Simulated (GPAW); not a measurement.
An input for GPAW 26.7.0 (BiOBr (P4/nmm)):

```python
import json
import numpy as np
from gpaw.mpi import world
from gpaw.response.g0w0 import G0W0

gw = G0W0('full.gpw',
    filename='gw',
    kpts=[0, 1, 7],
    bands=(26, 30),
    ecut=60,
    nbands=130,
    integrate_gamma='WS',
    ppa=True,
    xc='rALDA',
    fxc_mode='GWG')
gw.calculate()
res = {mode: {k: v for k, v in r.items() if k != 'sigma_eskwn'}
       for mode, r in gw.all_results.items()}

if world.rank == 0:
    with open('result.json', 'w') as f:
        json.dump(res, f, default=lambda x: x.tolist())
```

The database entry behind the starting cell differs from later determinations by our own check (0.1 to 0.3 % short, probably kX units), so it need not match the best structure at ambient conditions.

```sh
mpirun -n 8 gpaw python run.py
```

The stored states that it reads are on a 4×4×2 mesh. Symmetry: P4/nmm, No. 129, tetragonal system. The conventional cell has a = 3.916 Å, b = 3.916 Å, c = 8.077 Å, α = 90.00°, β = 90.00°, γ = 90.00°. Nearest to Bi lie 4 O at 2.32 Å and 4 Br at 3.18 Å. Nearest to Br lie 4 Bi at 3.18 Å. O has 4 Bi at 2.32 Å nearest. Farther neighbours and most contacts between anions are not listed.

Estimate wall time and host memory on 8 MPI ranks of Intel Xeon Platinum 8259CL at 2.50GHz (Skylake/Cascade Lake), shared host.

It took 5.5 min; on shared hardware allow 2.7 min to 11 min. Peak host memory was 11 GiB.

The screening grows as filled bands × empty bands × pairs of k points, times the square of the screening basis for the matrix.

[Paths, hosts, dates, memory and timing lines, banners, echoed tables and standing remarks are left out of the program output.]

[Logs are printed without paths, hosts, clocks, repeated set-up lines and the standing remarks that a program may print on its own settings, such as how far it seeks lower states.]

[Runs of the session that timed out or met a known fault of the program may be left out.]

[Hosts, paths, dates, database ids (printed as entryN), source tags and the programs' standing remarks are cut or masked in the printed files.]
